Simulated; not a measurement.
## Collinear magnetic orders of BaFeO3

A self-consistent run ends on one state, which hangs on the start. Several orders of BaFeO3 are therefore started and their energies compared.

Main program and level: unnamed code; PBEsol with U = 4.5 eV on Fe d; plane-wave spin-polarised DFT, collinear, default PAW files, self-consistent single point.

The database entry behind the starting cell differs from later determinations by our own check (an axis about 1.3 % long against later determinations), so it need not match the best structure at ambient conditions.

### 1. The structure

The structure is cubic, space group Pm-3m (No. 221). Conventional cell: a = 4.020 Å, b = 4.020 Å, c = 4.020 Å, α = 90.00°, β = 90.00°, γ = 90.00°. Nearest to Ba lie 12 O at 2.84 Å. Nearest to Fe lie 6 O at 2.01 Å. Nearest to O lie 2 Fe at 2.01 Å and 4 Ba at 2.84 Å. Farther neighbours and most contacts between anions are not listed.

Coordinates:

```cif
data_structure
_symmetry_space_group_name_H-M 'Pm-3m'
_symmetry_Int_Tables_number 221
_cell_length_a 4.0200
_cell_length_b 4.0200
_cell_length_c 4.0200
_cell_angle_alpha 90.000
_cell_angle_beta 90.000
_cell_angle_gamma 90.000
_cell_volume 64.96
loop_
_atom_site_label
_atom_site_type_symbol
_atom_site_symmetry_multiplicity
_atom_site_Wyckoff_symbol
_atom_site_fract_x
_atom_site_fract_y
_atom_site_fract_z
_atom_site_occupancy
Ba1 Ba 1 a 0.00000 0.00000 0.00000 1
Fe1 Fe 1 b 0.50000 0.50000 0.50000 1
O1 O 3 c 0.50000 0.50000 0.00000 1
```

### 2. Order 1, typed as ferro +

A self-consistent run from these starting moments shows which magnetic state they lead to.

All moments start parallel, the simplest order.

File input.yaml:

```yaml
crystal:
  lattice:
    - [4.02, 0.0, 0.0]
    - [0.0, 4.02, 0.0]
    - [0.0, 0.0, 4.02]
  atoms:
    - { symbol: Ba, position: [0.0, 0.0, 0.0] }
    - { symbol: Fe, position: [0.5, 0.5, 0.5], spin: 4.0 }
    - { symbol: O, position: [0.5, 0.5, 0.0] }
    - { symbol: O, position: [0.0, 0.5, 0.5] }
    - { symbol: O, position: [0.5, 0.0, 0.5] }
magnetization:
  spin_polarized: true
kpoints:
  mp_grid: { grid: [8, 8, 8] }
hamiltonian:
  xc: pbesol
  hubbard: { sites: [{ species: Fe, l: d, u_eff: 4.5 }] }
scf:
  occupations: { method: fermi_dirac, width: 0.1 }
checkpoint:
  write: ground.run
  compress: false
  write_wavefunctions: false
  write_every: 100000
```

Launch:

```bash
$ dft run input.yaml --threads 8 --pin off --max-ram 15360MiB --backend cpu --events-out ev --progress --plain --runs-dir out
```

Numbers of over 12 decimals in the logs are rounded to 6 here.

What it wrote:

```text
Ba: projections on atomic orbitals take those of the free atom [Kr 4d10] 5s2 5p6 6s2, of charge +0.00 (hamiltonian.pseudopotentials.projection_atoms); the dataset's partial waves leave at most 9.7e-6 of an orbital's norm unspanned inside its sphere
Fe: projections on atomic orbitals take those of the free atom [Ne] 3s2 3p6 3d6 4s2, of charge +0.00 (hamiltonian.pseudopotentials.projection_atoms); the dataset's partial waves leave at most 1.1e-6 of an orbital's norm unspanned inside its sphere
O: projections on atomic orbitals take those of the free atom [He] 2s2 2p4, of charge +0.00 (hamiltonian.pseudopotentials.projection_atoms); the dataset's partial waves leave at most 1.9e-8 of an orbital's norm unspanned inside its sphere
Engine: dft, x86_64-unknown-linux-gnu
Pseudopotentials: kind: paw
Pseudopotential: Ba, paw, valence charge 10, recommended cutoff 420 eV (normal), Ba.paw
Pseudopotential: Fe, paw, valence charge 16, recommended cutoff 420 eV (normal), Fe.paw
Pseudopotential: O, paw, valence charge 6, recommended cutoff 420 eV (normal), O.paw
Functional definition: PBEsol
  exchange = pbesol_x
  correlation = pbesol_c
Crystal: 5 atoms, lattice volume = 64.965 Å³
Basis set: ecut = 420 eV, 1309 PW (Γ)
Bands: 29, of which v1, the nominal top of the filled ones, is band 22 counted from 1 (21 counted from 0)
Symmetry: 48 space group operations
Space group: Pm-3m (ITA 221), of the structure as read, at distance tolerance 4.0e-5 Å
Magnetic group: BNS 221.92 (UNI 1594), of the structure as read, at distance tolerance 4.0e-5 Å
k-points: 35 of 512
Non-local potential: Ba, projectors of the file, l = 0: 3, l = 1: 2, l = 2: 2, l = 3: 2
Non-local potential: Fe, projectors of the file, l = 0: 3, l = 1: 2, l = 2: 3, l = 3: 1
Non-local potential: O, projectors of the file, l = 0: 2, l = 1: 2, l = 2: 1
PAW form: soft (Blöchl's): semilocal exchange-correlation on the pseudo side does not see the compensation charge
PAW frozen core: Ba, regenerated for the run's functional, and the local potential with it (the file was generated under x = pbe(κ = 0.804, μ = 0.219515), c = pbe(β = 0.066725))
PAW frozen core: Fe, regenerated for the run's functional, and the local potential with it (the file was generated under x = pbe(κ = 0.804, μ = 0.219515), c = pbe(β = 0.066725))
PAW frozen core: O, regenerated for the run's functional, and the local potential with it (the file was generated under x = pbe(κ = 0.804, μ = 0.219515), c = pbe(β = 0.066725))
PAW one-centre angular grid: Ba, 194 points (default); XC on 64 Gauss nodes
PAW one-centre angular grid: Fe, 590 points (default); XC on 64 Gauss nodes
PAW one-centre angular grid: O, 110 points (default); XC on 64 Gauss nodes
Initial density: superposition of atomic densities (chi_scale 0.1, normalization cell, long waves kept (reshape's long-wave potential 0.00 eV rms))
Starting moments: Σ|m| = 4 μB on 1 of 5 sites
Initial wavefunctions: pseudopotential atomic-orbital guess
Functional: x = pbesol(κ = 0.804, μ = 0.123457), c = pbesol(β = 0.046)
SCF iter   1: F=—  HF=-11994.297329 eV  |F-HF|=—  |Δ(HF+E_count)|=         —  Δρ=4.35e-2 (↑4.23e-2 ↓4.35e-2)  dr2=3.96e0  dr2_m=2.54e-1  M=4.025 μB ∫|m|=4.325 μB  β_m=1.00  ethr=3.10e-3  ⟨swp⟩=9.5  Hψ=10766  notcnv=0
preconditioner: auto → Kerker (q_TF=auto, 2.557 Å⁻¹)  [metal: Δε(μ)=0.076 eV  Ē_g=11.566 eV  σ=0.100 eV  W_gap=0.18  n_scr=18 (ndim 8)  ℏωp=26.9 eV  f_vac=0.000  D(μ)=1.02/eV (n_scr^D=6)]
spin=Collinear: Kerker preconditioning applied to the charge; magnetization (m = ρ↑ − ρ↓) channel mixes plain (no charge-response kernel on spin).
SCF iter   2: F=—  HF=-11993.921084 eV  |F-HF|=—  |Δ(HF+E_count)|=   3.76e-1  Δρ=2.51e-2 (↑2.34e-2 ↓2.51e-2)  dr2=2.28e0  dr2_m=1.07e-2  M=4.016 μB ∫|m|=4.425 μB  β_m=1.00  ethr=3.10e-3  ⟨swp⟩=2.9  Hψ=3726  notcnv=0  defer=34
SCF iter   3: F=—  HF=-11993.672698 eV  |F-HF|=—  |Δ(HF+E_count)|=   2.48e-1  Δρ=1.12e-2 (↑1.12e-2 ↓1.07e-2)  dr2=6.81e-1  dr2_m=2.04e-3  M=4.052 μB ∫|m|=4.406 μB  β_m=0.30  ethr=3.10e-3  ⟨swp⟩=4.2  Hψ=3772  notcnv=0  defer=34
SCF iter   4: F=—  HF=-11993.563608 eV  |F-HF|=—  |Δ(HF+E_count)|=   1.09e-1  Δρ=9.17e-3 (↑9.17e-3 ↓6.62e-3)  dr2=2.09e-1  dr2_m=4.17e-3  M=4.091 μB ∫|m|=4.391 μB  β_m=0.30  ethr=1.55e-3  ⟨swp⟩=4.0  Hψ=3724  notcnv=0  defer=31
SCF iter   5: F=—  HF=-11993.511554 eV  |F-HF|=—  |Δ(HF+E_count)|=   5.21e-2  Δρ=6.10e-3 (↑5.41e-3 ↓6.10e-3)  dr2=2.06e-2  dr2_m=1.07e-2  M=4.132 μB ∫|m|=4.374 μB  β_m=0.30  ethr=4.76e-4  ⟨swp⟩=3.6  Hψ=4415  notcnv=0  defer=29
SCF iter   6: F=—  HF=-11993.540611 eV  |F-HF|=—  |Δ(HF+E_count)|=   2.91e-2  Δρ=6.08e-3 (↑3.53e-3 ↓6.08e-3)  dr2=2.01e-2  dr2_m=9.33e-3  M=4.148 μB ∫|m|=4.368 μB  β_m=0.30  ethr=4.68e-5  ⟨swp⟩=2.1  Hψ=2725  notcnv=0  defer=29
SCF iter   7: F=—  HF=-11993.549829 eV  |F-HF|=—  |Δ(HF+E_count)|=   9.22e-3  Δρ=3.12e-3 (↑3.12e-3 ↓2.41e-3)  dr2=8.09e-4  dr2_m=3.97e-3  M=4.145 μB ∫|m|=4.373 μB  β_m=1.00  ethr=4.57e-5  ⟨swp⟩=2.2  Hψ=3037  notcnv=0  defer=29
SCF iter   8: F=—  HF=-11993.558754 eV  |F-HF|=—  |Δ(HF+E_count)|=   8.92e-3  Δρ=1.21e-3 (↑1.21e-3 ↓1.16e-3)  dr2=3.64e-4  dr2_m=6.43e-4  M=4.171 μB ∫|m|=4.377 μB  β_m=0.30  ethr=1.84e-6  ⟨swp⟩=2.6  Hψ=3775  notcnv=0  defer=29
SCF iter   9: F=—  HF=-11993.562153 eV  |F-HF|=—  |Δ(HF+E_count)|=   3.40e-3  Δρ=1.20e-3 (↑1.20e-3 ↓8.97e-4)  dr2=1.58e-3  dr2_m=2.74e-4  M=4.171 μB ∫|m|=4.381 μB  β_m=1.00  ethr=8.26e-7  ⟨swp⟩=2.3  Hψ=3735  notcnv=0  defer=28
SCF iter  10: F=—  HF=-11993.563164 eV  |F-HF|=—  |Δ(HF+E_count)|=   1.01e-3  Δρ=6.48e-4 (↑6.48e-4 ↓4.13e-4)  dr2=1.63e-4  dr2_m=1.37e-4  M=4.182 μB ∫|m|=4.383 μB  β_m=0.30  ethr=8.26e-7  ⟨swp⟩=2.3  Hψ=3198  notcnv=0  defer=28
SCF iter  11: F=—  HF=-11993.563818 eV  |F-HF|=—  |Δ(HF+E_count)|=   6.54e-4  Δρ=5.74e-4 (↑5.41e-4 ↓5.74e-4)  dr2=3.65e-6  dr2_m=1.84e-4  M=4.187 μB ∫|m|=4.384 μB  β_m=0.30  ethr=3.71e-7  ⟨swp⟩=1.9  Hψ=2638  notcnv=0  defer=28
SCF iter  12: F=—  HF=-11993.564197 eV  |F-HF|=—  |Δ(HF+E_count)|=   3.79e-4  Δρ=5.67e-4 (↑5.01e-4 ↓5.67e-4)  dr2=8.41e-6  dr2_m=1.68e-4  M=4.190 μB ∫|m|=4.384 μB  β_m=0.30  ethr=8.31e-9  ⟨swp⟩=2.8  Hψ=3694  notcnv=0  defer=28
SCF iter  13: F=—  HF=-11993.564412 eV  |F-HF|=—  |Δ(HF+E_count)|=   2.15e-4  Δρ=5.43e-4 (↑4.59e-4 ↓5.43e-4)  dr2=1.30e-5  dr2_m=1.47e-4  M=4.193 μB ∫|m|=4.385 μB  β_m=0.30  ethr=8.31e-9  ⟨swp⟩=2.2  Hψ=3567  notcnv=0  defer=28
SCF iter  14: F=—  HF=-11993.564536 eV  |F-HF|=—  |Δ(HF+E_count)|=   1.25e-4  Δρ=5.11e-4 (↑4.10e-4 ↓5.11e-4)  dr2=1.76e-5  dr2_m=1.24e-4  M=4.195 μB ∫|m|=4.386 μB  β_m=0.30  ethr=8.31e-9  ⟨swp⟩=2.1  Hψ=3576  notcnv=0  defer=28
Mixer restart at iter 14: flushing history
spin-set hold released at iteration 14 (settled: charge residual and site-moment steps within their bounds): the magnetisation degrees of freedom join the quasi-Newton model from the next iteration; the mixer history was flushed
SCF iter  15: F=—  HF=-11993.564610 eV  |F-HF|=—  |Δ(HF+E_count)|=   7.38e-5  Δρ=4.28e-4 (↑3.80e-4 ↓4.28e-4)  dr2=7.83e-6  dr2_m=9.59e-5  M=4.197 μB ∫|m|=4.386 μB  β_m=0.52  ethr=8.31e-9  ⟨swp⟩=2.0  Hψ=3191  notcnv=0  defer=28
SCF iter  16: F=—  HF=-11993.564736 eV  |F-HF|=—  |Δ(HF+E_count)|=   1.26e-4  Δρ=3.05e-4 (↑1.62e-4 ↓3.05e-4)  dr2=3.58e-5  dr2_m=2.79e-5  M=4.204 μB ∫|m|=4.388 μB  β_m=0.66  ethr=8.31e-9  ⟨swp⟩=3.0  Hψ=4207  notcnv=0  defer=28
SCF iter  17: F=—  HF=-11993.564745 eV  |F-HF|=—  |Δ(HF+E_count)|=   8.53e-6  Δρ=9.07e-5 (↑9.07e-5 ↓8.36e-5)  dr2=1.08e-5  dr2_m=7.14e-7  M=4.207 μB ∫|m|=4.390 μB  β_m=0.70  ethr=8.31e-9  ⟨swp⟩=2.6  Hψ=4097  notcnv=0  defer=28
SCF iter  18: F=—  HF=-11993.564746 eV  |F-HF|=—  |Δ(HF+E_count)|=   1.12e-6  Δρ=3.24e-5 (↑2.61e-5 ↓3.24e-5)  dr2=1.27e-6  dr2_m=1.12e-7  M=4.208 μB ∫|m|=4.390 μB  β_m=0.85  ethr=8.31e-9  ⟨swp⟩=2.0  Hψ=3354  notcnv=0  defer=28
SCF iter  19: F=-11993.564746 eV  HF=-11993.564746 eV  |F-HF|=5.63e-8  |Δ(HF+E_count)|=  4.20e-10  Δρ=8.49e-6 (↑4.74e-6 ↓8.49e-6)  dr2=7.60e-8  dr2_m=6.44e-9  M=4.208 μB ∫|m|=4.390 μB  ethr=2.27e-10  ⟨swp⟩=2.3  Hψ=6276  notcnv=0
SCF 1 converged in 19 iterations: F = -11993.564746 eV  dr2 = 7.60e-8
  greatest PAW one-centre occupation: 1.001 electrons in one spin orbital (limit 2), on the Fe atom at site 1 (counted from 0), in its partial waves of l = 1
SCF converged after 19 iterations
Magnetization: 4.2081 μB (24.1040 up, 19.8960 down)
Absolute magnetization: 4.4031 μB (∫|ρ↑−ρ↓|, with the PAW one-centre terms)
Spin contamination: 0.2565 ħ² per cell (⟨S²⟩ above its minimum at these occupations)
Per-site moments (μB) at R_I (Å): [(0.00722083, 1.172560), (3.637255, 0.829125), (0.067655, 0.829125), (0.067655, 0.829125), (0.067655, 0.829125)]
Free energy (F): -11993.564746 eV
Harris-Foulkes:  -11993.564746 eV  (|F-HF|=5.63e-8)
Internal energy: -11993.502823 eV  (E = F + TS)
E sigma→0 (E₀):  -11993.533785 eV
Entropy (-TS):   -0.061922 eV (-12.384 meV/atom)
Fermi energy:    9.765711 eV
--- Per-component energies (eV) ---
  E_band       = -350.469577
  E_kinetic    = 1025.103929
  E_local      = -4206.677570  (includes V_loc(G=0)·N_el)
  E_nonlocal   = 424.918476
  E_hartree    = 1706.260811
  E_xc         = -500.222287
  E_vxc        = -564.427723  (∫ρ·V_xc dr)
  E_hubbard    = 2.142584  (on-site DFT+U / exact-exchange correction)
  E_vhub       = -8.886850  (the Hubbard potential's part of the band-sum identity)
  E_paw        = -6928.099912  (= ΣΔE_a)
  E_vpaw       = -433.036791  (= ΣTr[D̂ρ^β])
  E_aug_tail   = 0.007662  (compensation charges beyond the density's cutoff)
  E_ewald      = -3517.373015
  E_core_change = 0.436499  (= ΣΔE_core)
  E_smearing   = -0.061922  (= −TS)
  E_closure    = -0.000000  (closes the sum)
  Σ components = -11993.564746   (vs F -11993.564746, Δ=0.00e0)
Occupation matrices written to <dir>
```

Run time: 3.7 s. Hardware: 8 threads of Intel Xeon at 2.70GHz, shared host; peak memory 0.55 GiB.

In the SCF lines HF is the Harris–Foulkes energy and dr2 the Hartree energy of the density residual, in eV; the loop may stop once dr2 is under the threshold and the program's other checks hold. Hψ counts applications of the Hamiltonian.

Site moment by atom:

| atom | site moment (μB) |
| --- | --- |
| Ba1 | 0.01 |
| Fe2 | 3.64 |
| O3 | 0.07 |
| O4 | 0.07 |
| O5 | 0.07 |

The run ends ferromagnetic, with moments up to 3.64 μB.

### 3. Start 2: antiferro q=(0,1/2,1/2) +−

Wavevectors q are in fractions of the reciprocal vectors of the first cell as typed.

Opposed moments come next; the k mesh has the same density, so that energies compare.

The shells start from the occupation matrices of the lowest run so far, in the hope that the orders share one orbital state.

The cell is doubled to 10 atoms to hold this order.

File input.yaml:

```yaml
crystal:
  lattice:
    - [4.02, 0.0, 0.0]
    - [0.0, 8.04, 0.0]
    - [0.0, 4.02, 4.02]
  atoms:
    - { symbol: Ba, position: [0.0, 0.0, 0.0] }
    - { symbol: Ba, position: [0.0, 0.5, 0.0] }
    - { symbol: Fe, position: [0.5, 0.0, 0.5], spin: 4.0 }
    - { symbol: Fe, position: [0.5, 0.5, 0.5], spin: -4.0 }
    - { symbol: O, position: [0.5, 0.25, 0.0] }
    - { symbol: O, position: [0.5, 0.75, 0.0] }
    - { symbol: O, position: [0.0, 0.0, 0.5] }
    - { symbol: O, position: [0.0, 0.5, 0.5] }
    - { symbol: O, position: [0.5, 0.75, 0.5] }
    - { symbol: O, position: [0.5, 0.25, 0.5] }
magnetization:
  spin_polarized: true
kpoints:
  mp_grid: { grid: [8, 4, 8] }
hamiltonian:
  xc: pbesol
  hubbard:
    occupation_matrices:
      a1_more:
        matrix:
          - [0.9203, 0.0, 0.0, 0.0, 0.0]
          - [0.0, 0.9976, 0.0, 0.0, 0.0]
          - [0.0, 0.0, 0.9976, 0.0, 0.0]
          - [0.0, 0.0, 0.0, 0.9203, 0.0]
          - [0.0, 0.0, 0.0, 0.0, 0.9976]
      a1_less:
        matrix:
          - [0.2691, 0.0, 0.0, 0.0, 0.0]
          - [0.0, 0.1609, 0.0, 0.0, 0.0]
          - [0.0, 0.0, 0.1609, 0.0, 0.0]
          - [0.0, 0.0, 0.0, 0.2691, 0.0]
          - [0.0, 0.0, 0.0, 0.0, 0.1609]
    sites:
      - { site: 2, l: d, u_eff: 4.5, starting_ns: [{ spin: up, occupation_matrix: a1_more }, { spin: down, occupation_matrix: a1_less }] }
      - { site: 3, l: d, u_eff: 4.5, starting_ns: [{ spin: up, occupation_matrix: a1_less }, { spin: down, occupation_matrix: a1_more }] }
scf:
  occupations: { method: fermi_dirac, width: 0.1 }
  lower_state_search: "off"
checkpoint:
  write: ground.run
  compress: false
  write_wavefunctions: false
  write_every: 100000
```

What it wrote:

```text
[...]
Crystal: 10 atoms, lattice volume = 129.930 Å³
Basis set: ecut = 420 eV, 2569 PW (Γ)
Bands: 58, of which v1, the nominal top of the filled ones, is band 44 counted from 1 (43 counted from 0)
Symmetry: 16 space group operations
[...]
k-points: 45 of 256
[...]
Starting moments: Σ|m| = 8 μB on 2 of 10 sites
Starting magnetic order: antiferromagnet; a translation exchanges its spin sublattices: spin-degenerate at every k-point
[...]
SCF iter   1: F=—  HF=-23988.434420 eV  |F-HF|=—  |Δ(HF+E_count)|=         —  Δρ=4.21e-2 (↑4.21e-2 ↓4.21e-2)  dr2=7.92e0  dr2_m=3.47e-1  M=0.000 μB ∫|m|=8.083 μB  β_m=1.00  ethr=3.10e-3  ⟨swp⟩=7.8  Hψ=11451  notcnv=0  defer=82
[...]
SCF iter  11: F=—  HF=-23986.929720 eV  |F-HF|=—  |Δ(HF+E_count)|=   1.24e-3  Δρ=1.55e-4 (↑1.55e-4 ↓1.55e-4)  dr2=5.28e-5  dr2_m=1.66e-5  M=0.000 μB ∫|m|=8.343 μB  β_m=0.30  ethr=2.51e-7  ⟨swp⟩=2.0  Hψ=2508  notcnv=0  defer=173
[...]
spin-set hold released at iteration 11 (site moments contracting): the magnetisation degrees of freedom join the quasi-Newton model from the next iteration; the mixer history was flushed
SCF iter  12: F=—  HF=-23986.930369 eV  |F-HF|=—  |Δ(HF+E_count)|=   6.48e-4  Δρ=1.43e-4 (↑1.43e-4 ↓1.43e-4)  dr2=1.31e-5  dr2_m=1.95e-5  M=0.000 μB ∫|m|=8.343 μB  β_m=0.65  ethr=5.99e-8  ⟨swp⟩=2.2  Hψ=4202  notcnv=0  defer=173
[...]
SCF iter  20: F=-23986.931107 eV  HF=-23986.931107 eV  |F-HF|=5.10e-9  |Δ(HF+E_count)|=   1.37e-7  Δρ=1.18e-6 (↑1.18e-6 ↓1.18e-6)  dr2=6.20e-9  dr2_m=1.83e-11  M=0.000 μB ∫|m|=8.343 μB  ethr=4.73e-11  ⟨swp⟩=2.0  Hψ=7490  notcnv=0
SCF 1 converged in 20 iterations: F = -23986.931107 eV  dr2 = 6.20e-9
[...]
SCF converged after 20 iterations
an eigenvalue changed by more than its tolerance at an iteration that met the thresholds in force, so the SCF went on 2 times, its first undamped step at iteration 18: the last check found none over its tolerance
Magnetization: 0.0000 μB (44.0000 up, 44.0000 down)
Absolute magnetization: 8.3583 μB (∫|ρ↑−ρ↓|, with the PAW one-centre terms)
[...]
Per-site moments (μB) at R_I (Å): [(3.5273551742906534e-16, 1.172560), (-4.0632534316432175e-16, 1.172560), (3.616897, 0.829125), (-3.616897, 0.829125), (2.696395614527426e-16, 0.829125), (-2.6185132505131684e-16, 0.829125), (0.082654, 0.829125), (-0.082654, 0.829125), (3.275664101632629e-16, 0.829125), (9.555237116821473e-17, 0.829125)]
Free energy (F): -23986.931107 eV
[...]
Internal energy: -23986.751180 eV  (E = F + TS)
E sigma→0 (E₀):  -23986.841144 eV
Entropy (-TS):   -0.179927 eV (-17.993 meV/atom)
Fermi energy:    9.665728 eV
[...]
--- Specified on-site occupations, and those of the state reported ---
  electrons in the specified blocks: 11.7086 specified, 11.7611 found
  site 3 (l=d) ↑: largest change of an orbital's occupation 0.0624; electrons 1.0209 specified, 1.0356 found; spectral distance 0.0726
  site 2 (l=d) ↓: largest change of an orbital's occupation 0.0624; electrons 1.0209 specified, 1.0356 found; spectral distance 0.0726
[...]
Occupation matrices written to <dir>
```

Run time: 11 s. Hardware: 8 threads; peak memory 1.1 GiB; 72 s of CPU time.

Site moment by atom:

```
atom  site moment (μB)
 Ba1              0.00
 Ba2              0.00
 Fe3              3.62
 Fe4             -3.62
  O5              0.00
  O6              0.00
  O7              0.08
  O8             -0.08
  O9              0.00
 O10              0.00
```

The run ends antiferromagnetic, with moments up to 3.62 μB, 19.8 meV an atom above the first run in free energy.

[end of part 1 of 2]

[Logs and program files are shortened in this print: banners, set-up blocks, solver, clock and traceback lines can be left out without a mark of their own.]

[Logs are printed without paths, hosts, clocks, repeated set-up lines and the standing remarks that a program may print on its own settings, such as how far it seeks lower states.]

[Hosts, paths, dates, database ids (printed as entryN), source tags and the programs' standing remarks are cut or masked in the printed files.]

[Where a cell is said to come from a database of computed structures, the database is the Materials Project.]
